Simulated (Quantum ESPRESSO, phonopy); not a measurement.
# RbBr: gap against volume, fitted and tested on a withheld row

The database entry behind the starting cell differs from later determinations by our own check (about 0.5 % short), so it need not match the best structure at ambient conditions.

System: RbBr, 1 Rb and 1 Br in the cell, space group Fm-3m. From the study “Grüneisen parameters and expansion of RbBr (Fm-3m)”.

Method: DFT LDA, scalar-relativistic, plane waves, GBRV ultrasoft pseudopotentials (Quantum ESPRESSO 7.5). Settings shared by all rows: cutoff 40 Ry. The supercell is 7.8 Å across at its narrowest and was not tested against a larger one: only its own wavevectors are exact, and acoustic branches between them, with the entropy at low temperature, can be off.

The table, with one value held back:

| volume (Å³/atom) | gap (eV) |
| --- | --- |
| 35.875 | 4.245 |
| 36.43 | 4.203 |
| 36.985 | 4.162 |
| 37.54 | ? |
| 38.094 | 4.085 |
| 38.834 | 4.036 |

**Question.** Fit the rows given and predict the gap at volume = 37.54 Å³/atom.

**Law.** While the same band edges bound the gap, it moves smoothly with the deformation; a parabola in u = ln(V/37.54) holds the slope and its change. In symbols, E_g = c0 + c1 u + c2 u², with gap in eV.

**Fit.** Least squares on 5 rows gives c0 = 4.12283, c1 = -2.61716 and c2 = 1.67326.

| volume (Å³/atom) | u | computed | fit | computed − fit |
| --- | --- | --- | --- | --- |
| 35.875 | -0.045366 | 4.245 | 4.2450 | 0.0000 |
| 36.43 | -0.030014 | 4.203 | 4.2029 | 0.0001 |
| 36.985 | -0.014895 | 4.162 | 4.1622 | -0.0002 |
| 38.094 | 0.01465 | 4.085 | 4.0848 | 0.0002 |
| 38.834 | 0.033889 | 4.036 | 4.0361 | -0.0001 |

The slope at u = 0 is -2.62 eV per unit of ln V, the volume deformation potential of the gap.

**Prediction.** At volume = 37.54 Å³/atom, u = 0, so the law predicts 4.1228 eV. The computed value is 4.123 eV, within one unit of its last digit of the prediction. The row lies between fitted rows, so this is an interpolation. The miss is of the size of the rounding of the printed values.

Measured cost of this study's runs, whether or not they are used above (LDA, RbBr, cutoff 40 Ry), on shared hosts:

| program | run | atoms | k-mesh | supercell | hardware | runs | wall time |
| --- | --- | --- | --- | --- | --- | --- | --- |
| Quantum ESPRESSO's pw.x | SCF | 2 | 4×4×4 | – | 8 MPI ranks of Arm Neoverse V1 | 1 | 2 s |
| Quantum ESPRESSO's pw.x | cell relaxation | 2 | 6×6×6 | – | 8 MPI ranks of Arm Neoverse V1 | 1 | 14 s |
| Quantum ESPRESSO's pw.x | SCF | 2 | 8×8×8 | – | 8 MPI ranks of Arm Neoverse V1 | 6 | 3.3 to 3.9 s each |
| Quantum ESPRESSO's ph.x | phonons by linear response | 2 | 8×8×8 | – | 8 MPI ranks of Arm Neoverse V1 | 6 | 61 to 73 s each |
| Quantum ESPRESSO's pw.x | SCF | 16 in the unit cell | 2×2×2 | 2×2×2 | 4 MPI ranks of Arm Neoverse V1 | 7 | 97 s to 2.1 min each |

Each time is that of one step. Some steps read the files of earlier runs, which need not all be listed here.

[Hosts, paths, dates, database ids (printed as entryN), source tags and the programs' standing remarks are cut or masked in the printed files.]

[A step with changed settings may run another functional than the one named; its input shows which.]
